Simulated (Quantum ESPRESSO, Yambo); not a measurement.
# TiS3 (P2_1/m): G0W0 in Yambo against the bands

How does the gap of TiS3 (P2_1/m) converge in the bands?

Main program and level: Yambo 5.3.0; LDA and many-body steps on it, plane waves.

The database entry behind the starting cell differs from later determinations by our own check (axes up to 0.6 % short), so it need not match the best structure at ambient conditions.

**1. Starting point**

Symmetry: P2_1/m, No. 11, monoclinic system. The conventional cell has a = 4.948 Å, b = 3.379 Å, c = 8.748 Å, α = 90.00°, β = 97.62°, γ = 90.00°. Nearest to Ti lie 8 S at 2.44 to 2.63 Å. S has 1 S at 2.04 Å and 2 Ti at 2.45 Å nearest. Nearest to S lie 4 Ti at 2.44 to 2.63 Å. Nearest to S lie 1 S at 2.04 Å and 2 Ti at 2.46 Å. Farther neighbours and most contacts between anions are not listed.

Structure file:

```cif
data_structure
_symmetry_space_group_name_H-M 'P 1'
_symmetry_Int_Tables_number 1
_cell_length_a 4.9476
_cell_length_b 3.3787
_cell_length_c 8.7479
_cell_angle_alpha 90.000
_cell_angle_beta 97.617
_cell_angle_gamma 90.000
_cell_volume 144.94
loop_
_atom_site_label
_atom_site_type_symbol
_atom_site_fract_x
_atom_site_fract_y
_atom_site_fract_z
_atom_site_occupancy
Ti1 Ti 0.28510 0.25000 0.15152 1
Ti2 Ti 0.71490 0.75000 0.84848 1
S3 S 0.46858 0.25000 0.68044 1
S4 S 0.53142 0.75000 0.31956 1
S5 S 0.76208 0.25000 0.05103 1
S6 S 0.23792 0.75000 0.94897 1
S7 S 0.88081 0.25000 0.67917 1
S8 S 0.11919 0.75000 0.32083 1
```

Geometry: measured (diffraction); atoms relaxed with LDA. The runs that relaxed it are not among those shown.

**2. 46 bands**

This step: Yambo 5.3.0; G0W0 on LDA, plane waves, norm-conserving pseudopotentials.

G0W0 replaces the xc potential by the self-energy, built once from these orbitals. Only a window of levels is corrected, while the sums run over the empty bands that the input names.

gw1.in reads:

```
HF_and_locXC
gw0
dyson
ppa
em1d
rim_cut
RandQpts= 1000000
RandGvec= 1 RL
EXXRLvcs= 76 Ry
VXCRLvcs= 304 Ry
Chimod= "HARTREE"
% BndsRnXp
 1 | 46 |
%
NGsBlkXp= 5.5 Ry
% LongDrXp
 1 | 1 | 1 |
%
% GbndRnge
 1 | 46 |
%
DysSolver= "n"
ExtendOut
PPAPntXp= 27.21138 eV
% QPkrange
 1 | 1 | 29 | 32 |
 2 | 2 | 29 | 32 |
%
```

On the command line:

```console
> OMP_NUM_THREADS=2 mpirun -n 2 yambo -F gw1.in -J gw1 -C gw1 > gw1.log
```

The program printed:

```text
 Yambo, version 5.3.0

 [02] CORE Variables Setup
 =========================

  [... cell, symmetries and grids as in the set-up ...]

  [02.05] Energies & Occupations
  ==============================

  [X] === General ===
  [X] Electronic Temperature                        :  0.000000  0.000000 [eV K]
  [X] Bosonic    Temperature                        :  0.000000  0.000000 [eV K]
  [X] Finite Temperature mode                       : no
  [X] El. density                                   :  0.41395E+24 [cm-3]
  [X] Fermi Level                                   :  8.044167 [eV]

  [X] === Gaps and Widths ===
  [X] Conduction Band Min                           :  0.136496 [eV]
  [X] Valence Band Max                              :  0.000000 [eV]
  [X] Filled Bands                                  :  30
  [X] Empty Bands                                   :   31  311
  [X] Direct Gap                                    :  0.155622 [eV]
  [X] Direct Gap localized at k                     :  2
  [X] Indirect Gap                                  :  0.136496 [eV]
  [X] Indirect Gap between kpts                     :  1  2
  [X] Last valence band width                       :  1.546075 [eV]
  [X] 1st conduction band width                     :  1.716088 [eV]

 [03] Transferred momenta grid and indexing
 ==========================================

 IBZ Q-points                                      :  20
 BZ  Q-points                                      :   32

 K/Q-points units:
 rlu = crystal or reduced units; cc = cartesian coordinates; iku = interal k-units

 Q [ 1]         [rlu]:  0.000000  0.000000  0.000000
 Q [ 2]         [rlu]: -0.53208E-18   0.0000     -0.50000
 Q [ 3]         [rlu]:  0.000000  0.250000  0.000000
 Q [ 4]         [rlu]: -0.53208E-18  0.25000     -0.50000
 Q [ 5]         [rlu]:  0.000000 -0.500000  0.000000
 Q [ 6]         [rlu]: -0.53208E-18 -0.50000     -0.50000
 Q [ 7]         [rlu]:  0.25000       0.0000      0.24039E-16
 Q [ 8]         [rlu]:  0.250000  0.000000 -0.500000
 Q [ 9]         [rlu]:  0.25000      0.25000      0.24039E-16
 Q [10]         [rlu]:  0.250000  0.250000 -0.500000
     [... 8 further rows ...]
 Q [19]         [rlu]: -0.25000      0.25000     -0.24039E-16
 Q [20]         [rlu]: -0.250000  0.250000  0.500000

 [04] Coloumb potential Random Integration (RIM)
 ===============================================

  [04.01] RIM initialization
  ==========================

  * Diagonal components only detected *

  8 x (sBL volume)        :  0.063399 [a.u.]
  sBZ random points       :  1000000
  Points outside the sBZ  :   7987807
  RL volume               :  0.253597 [a.u.]
  Integrated volume       :  0.253984 [a.u.]

  [04.02] RIM integrals
  =====================

  Gamma point sphere radius             :  0.072329 [a.u.]
  Points outside the sphere             :   800069
  [Int_sBZ(q=0) 1/q^2]*(Vol_sBZ)^(-1/3) =:  7.590463
                                 should be <:  7.795600

  Summary of Coulomb integrals for non-metallic bands |Q|[au] RIM/Bare

  Q [1] 0.100000E-4 0.973686 * Q [7] 0.169502 0.936529
  Q [2] 0.191733 1.011684 * Q [8] 0.238489 1.027696
  Q [3] 0.246021 1.157332 * Q [9] 0.298759 1.077001
  Q [19] 0.298759 1.077555 * Q [4] 0.311910 1.079763
  Q [13] 0.339005 0.990040 * Q [20] 0.342641 1.058834
  Q [10] 0.342641 1.058724 * Q [14] 0.366680 1.003055
  Q [15] 0.418868 1.017695 * Q [16] 0.441566 1.019689
  Q [5] 0.492041 1.041796 * Q [11] 0.520419 1.033327
  Q [6] 0.528078 1.033269 * Q [12] 0.546792 1.029419
  Q [17] 0.597519 1.019805 * Q [18] 0.613644 1.018890

 [05] Dipoles
 ============

  [05.01] Setup: observables and procedures
  =========================================

  [WARNING] [x,Vnl] slows the Dipoles computation. To neglect it rename the ns.kb_pp file

 [06] Dynamic Dielectric Matrix (PPA)
 ====================================

 [WR./gw1//ndb.pp]---------------------------------------------------------------
  Brillouin Zone Q/K grids (IBZ/BZ)                :   20   32   20   32
  RL vectors                                       :  13495 [WF]
  Coulomb cutoff potential                         : none
  Electronic Temperature                           :  0.000000 [K]
  Bosonic    Temperature                           :  0.000000 [K]
  PPA    diel. fun.  energies                      : Slater exchange(X)+Perdew & Wang(C)
  wavefunctions                                    : Slater exchange(X)+Perdew & Wang(C)
  Global Gauge                                     : length
  X matrix size                                    :  255
  X band range                                     :    1   46
  X e/h energy range                               : -1.000000 -1.000000 [eV]
  X Time ordering                                  : R
  X Hxc Kernel                                     : HARTREE
  X Drude frequency                                :  0.000000  0.000000
  X poles                                          :  100.0000 [o/o]
  RL vectors in the sum                            :  13495
  [r,Vnl] included                                 : yes
  Field direction                                  :  0.577350E-5  0.577350E-5  0.577350E-5
  BZ energy Double Grid                            : no
  BZ energy DbGd points                            : 0
  BZ Q point size factor                           : -1.000000
  X Optical Averaged directions                    : none

 [07] Local Exchange-Correlation + Non-Local Fock
 ================================================

 [VXC] Plane waves :   87559
 [EXS] Plane waves :  10911

 QP @ state[ 1 ] K range:  1  2
 QP @ state[ 1 ] b range:   29   32

 [xc] Functional : Slater exchange(X)+Perdew & Wang(C)
 [xc] LIBXC used to calculate xc functional
  PP Number of Atomic Species                      :  2
  NLCC RL compoments                               :   87559
  PP Number of Atomic Species                      :  2
  NLCC RL compoments                               :   87559

 [xc] E_xc :  -27.79132 [Ha]
      E_xc :  -55.58265 [Ry]

  Local XC kind (lXC) : Slater exchange(X)+Perdew & Wang(C)
  Non-Local XC kind (nlXC) : Hartree-Fock

  Corrections @ K [1] :  [eV]
 <29|nlXC|29> = -16.58130 -0.15558E-16 <29|lXC|29> = -14.62496 -0.18882E-15
 <30|nlXC|30> = -16.29041 -0.37487E-17 <30|lXC|30> = -15.35650 -0.94408E-16
 <31|nlXC|31> = -10.24744 -0.70858E-18 <31|lXC|31> = -16.41888  0.37763E-15
 <32|nlXC|32> = -10.75470  0.12902E-19 <32|lXC|32> = -17.62880  0.37763E-15

  Corrections @ K [2] :  [eV]
 <29|nlXC|29> = -16.57546  0.80933E-18 <29|lXC|29> = -14.67773  0.000000
 <30|nlXC|30> = -16.18863 -0.10192E-16 <30|lXC|30> = -15.28463  0.18882E-15
 <31|nlXC|31> = -10.28166  0.20455E-17 <31|lXC|31> = -16.54720  0.37763E-15
 <32|nlXC|32> = -10.80219 -0.26331E-18 <32|lXC|32> = -17.62181 -0.37763E-15

 [08] Dyson equation: Newton solver
 ==================================

  [08.01] G0W0 (W PPA)
  ====================

  [  GW  ] Bands range     :    1   46
  [GW/PPA] G damping       :  0.100000 [eV]

  QP @ state[ 1 ] K range:  1  2
  QP @ state[ 1 ] b range:   29   32

   Sc/G bands                                       :    1   46
   Sc/G damping                                     :  0.100000 ev
   Sc bands terminator                              : no
   Sx RL components                                 :  10911

   QP @ state[ 1 ] K range                          :  1  2
   QP @ state[ 1 ] b range                          :   29   32
   GF energies kind                                 : Slater exchange(X)+Perdew & Wang(C)
   GF WF`s kind                                     : Slater exchange(X)+Perdew & Wang(C)
   Xs energies kind                                 : Slater exchange(X)+Perdew & Wang(C)
   Xs WF`s kind                                     : Slater exchange(X)+Perdew & Wang(C)

 [11] Game Over & Game summary
```

Elapsed: 60 s, on 2 MPI ranks of Arm Neoverse V2, shared host; peak memory 2.6 GiB; 3.7 min of CPU time.

This step gave:

| Item | Value |
| --- | --- |
| G0W0 gap on the points computed | 0.9603 eV |
| starting gap on the mesh | 0.1365 eV |
| k of the valence top | 0, 0, 0 |
| k of the conduction bottom | 0, 0, -0.5 |
| least direct G0W0 gap on the computed points | 0.9737 eV |
| Z at the valence top | 0.7634 |
| Z at the conduction bottom | 0.7431 |

The gap on the mesh goes from 0.14 eV to 0.96 eV, a correction of +0.82 eV.

**3. 65 bands**

gw2.in, as its differences from gw1.in of step 2:

```diff
@@ -12,3 +12,3 @@
 % BndsRnXp
- 1 | 46 |
+ 1 | 65 |
 %
@@ -19,3 +19,3 @@
 % GbndRnge
- 1 | 46 |
+ 1 | 65 |
 %
```

On the command line:

```console
> OMP_NUM_THREADS=2 mpirun -n 2 yambo -F gw2.in -J gw2 -C gw2 > gw2.log
```

The program printed:

```text
 Yambo, version 5.3.0

 [02] CORE Variables Setup
 =========================

  [... cell, symmetries and grids as in the set-up ...]

  [02.05] Energies & Occupations
  ==============================

  [X] === General ===
  [X] Electronic Temperature                        :  0.000000  0.000000 [eV K]
  [X] Bosonic    Temperature                        :  0.000000  0.000000 [eV K]
  [X] Finite Temperature mode                       : no
  [X] El. density                                   :  0.41395E+24 [cm-3]
  [X] Fermi Level                                   :  8.044167 [eV]

  [X] === Gaps and Widths ===
  [X] Conduction Band Min                           :  0.136496 [eV]
  [X] Valence Band Max                              :  0.000000 [eV]
  [X] Filled Bands                                  :  30
  [X] Empty Bands                                   :   31  311
  [X] Direct Gap                                    :  0.155622 [eV]
  [X] Direct Gap localized at k                     :  2
  [X] Indirect Gap                                  :  0.136496 [eV]
  [X] Indirect Gap between kpts                     :  1  2
  [X] Last valence band width                       :  1.546075 [eV]
  [X] 1st conduction band width                     :  1.716088 [eV]

 [03] Transferred momenta grid and indexing
 ==========================================

 IBZ Q-points                                      :  20
 BZ  Q-points                                      :   32

 K/Q-points units:
 rlu = crystal or reduced units; cc = cartesian coordinates; iku = interal k-units

 Q [ 1]         [rlu]:  0.000000  0.000000  0.000000
 Q [ 2]         [rlu]: -0.53208E-18   0.0000     -0.50000
 Q [ 3]         [rlu]:  0.000000  0.250000  0.000000
[...]
[VXC] Plane waves :   87559
 [EXS] Plane waves :  10911

 QP @ state[ 1 ] K range:  1  2
 QP @ state[ 1 ] b range:   29   32

 [xc] Functional : Slater exchange(X)+Perdew & Wang(C)
 [xc] LIBXC used to calculate xc functional
  PP Number of Atomic Species                      :  2
  NLCC RL compoments                               :   87559
  PP Number of Atomic Species                      :  2
  NLCC RL compoments                               :   87559

 [xc] E_xc :  -27.79132 [Ha]
      E_xc :  -55.58265 [Ry]

  Local XC kind (lXC) : Slater exchange(X)+Perdew & Wang(C)
  Non-Local XC kind (nlXC) : Hartree-Fock

  Corrections @ K [1] :  [eV]
 <29|nlXC|29> = -16.58130 -0.15558E-16 <29|lXC|29> = -14.62496 -0.18882E-15
 <30|nlXC|30> = -16.29041 -0.37487E-17 <30|lXC|30> = -15.35650 -0.94408E-16
 <31|nlXC|31> = -10.24744 -0.70858E-18 <31|lXC|31> = -16.41888  0.37763E-15
[...]
Corrections @ K [2] :  [eV]
[...]
<31|nlXC|31> = -10.28166  0.20455E-17 <31|lXC|31> = -16.54720  0.37763E-15
 <32|nlXC|32> = -10.80219 -0.26331E-18 <32|lXC|32> = -17.62181 -0.37763E-15

 [08] Dyson equation: Newton solver
 ==================================

  [08.01] G0W0 (W PPA)
  ====================

  [  GW  ] Bands range     :    1   65
  [GW/PPA] G damping       :  0.100000 [eV]

  QP @ state[ 1 ] K range:  1  2
  QP @ state[ 1 ] b range:   29   32

   Sc/G bands                                       :    1   65
   Sc/G damping                                     :  0.100000 ev
   Sc bands terminator                              : no
   Sx RL components                                 :  10911

   QP @ state[ 1 ] K range                          :  1  2
   QP @ state[ 1 ] b range                          :   29   32
   GF energies kind                                 : Slater exchange(X)+Perdew & Wang(C)
   GF WF`s kind                                     : Slater exchange(X)+Perdew & Wang(C)
   Xs energies kind                                 : Slater exchange(X)+Perdew & Wang(C)
   Xs WF`s kind                                     : Slater exchange(X)+Perdew & Wang(C)

 [11] Game Over & Game summary
```

It took 1.9 min on 2 MPI ranks; peak memory 2.6 GiB; 7.1 min of CPU time.

Numbers from this step:

* G0W0 gap on the points computed: 0.8874 eV
* starting gap on the mesh: 0.1365 eV
* k of the valence top: 0, 0, 0
* k of the conduction bottom: 0, 0, -0.5
* least direct G0W0 gap on the computed points: 0.9040 eV
* Z at the valence top: 0.7737
* Z at the conduction bottom: 0.7609

Against the run before, the gap moves by −0.073 eV.

**4. 101 bands**

gw3.in, as its differences from gw2.in of step 3:

```diff
@@ -12,3 +12,3 @@
 % BndsRnXp
- 1 | 65 |
+ 1 | 101 |
 %
@@ -19,3 +19,3 @@
 % GbndRnge
- 1 | 65 |
+ 1 | 101 |
 %
```

On the command line:

```console
> OMP_NUM_THREADS=2 mpirun -n 2 yambo -F gw3.in -J gw3 -C gw3 > gw3.log
```

The program printed:

```text
 Yambo, version 5.3.0

 [02] CORE Variables Setup
 =========================

  [... cell, symmetries and grids as in the set-up ...]

  [02.05] Energies & Occupations
  ==============================

  [X] === General ===
  [X] Electronic Temperature                        :  0.000000  0.000000 [eV K]
  [X] Bosonic    Temperature                        :  0.000000  0.000000 [eV K]
  [X] Finite Temperature mode                       : no
  [X] El. density                                   :  0.41395E+24 [cm-3]
[...]
Sc/G damping                                     :  0.100000 ev
   Sc bands terminator                              : no
   Sx RL components                                 :  10911

   QP @ state[ 1 ] K range                          :  1  2
   QP @ state[ 1 ] b range                          :   29   32
   GF energies kind                                 : Slater exchange(X)+Perdew & Wang(C)
   GF WF`s kind                                     : Slater exchange(X)+Perdew & Wang(C)
   Xs energies kind                                 : Slater exchange(X)+Perdew & Wang(C)
   Xs WF`s kind                                     : Slater exchange(X)+Perdew & Wang(C)

 [11] Game Over & Game summary
```

Run time: 3.5 min. Hardware: 2 MPI ranks; peak memory 2.6 GiB; 13 min of CPU time.

Numbers from this step:

| Item | Value |
| --- | --- |
| G0W0 gap on the points computed | 1.003 eV |
| starting gap on the mesh | 0.1365 eV |
| k of the valence top | 0, 0, 0 |
| k of the conduction bottom | 0, 0, -0.5 |
| least direct G0W0 gap on the computed points | 1.020 eV |

Against the run before, the gap moves by +0.116 eV.

(Part 1 of 2 ends here.)

[Paths, hosts, dates, memory and timing lines, banners, echoed tables and standing remarks are left out of the program output.]

[Logs are printed without paths, hosts, clocks, repeated set-up lines and the standing remarks that a program may print on its own settings, such as how far it seeks lower states.]

[Runs of the session that timed out or met a known fault of the program may be left out.]

[Hosts, paths, dates, database ids (printed as entryN), source tags and the programs' standing remarks are cut or masked in the printed files.]

[This study's Quantum ESPRESSO runs used version 7.5.]
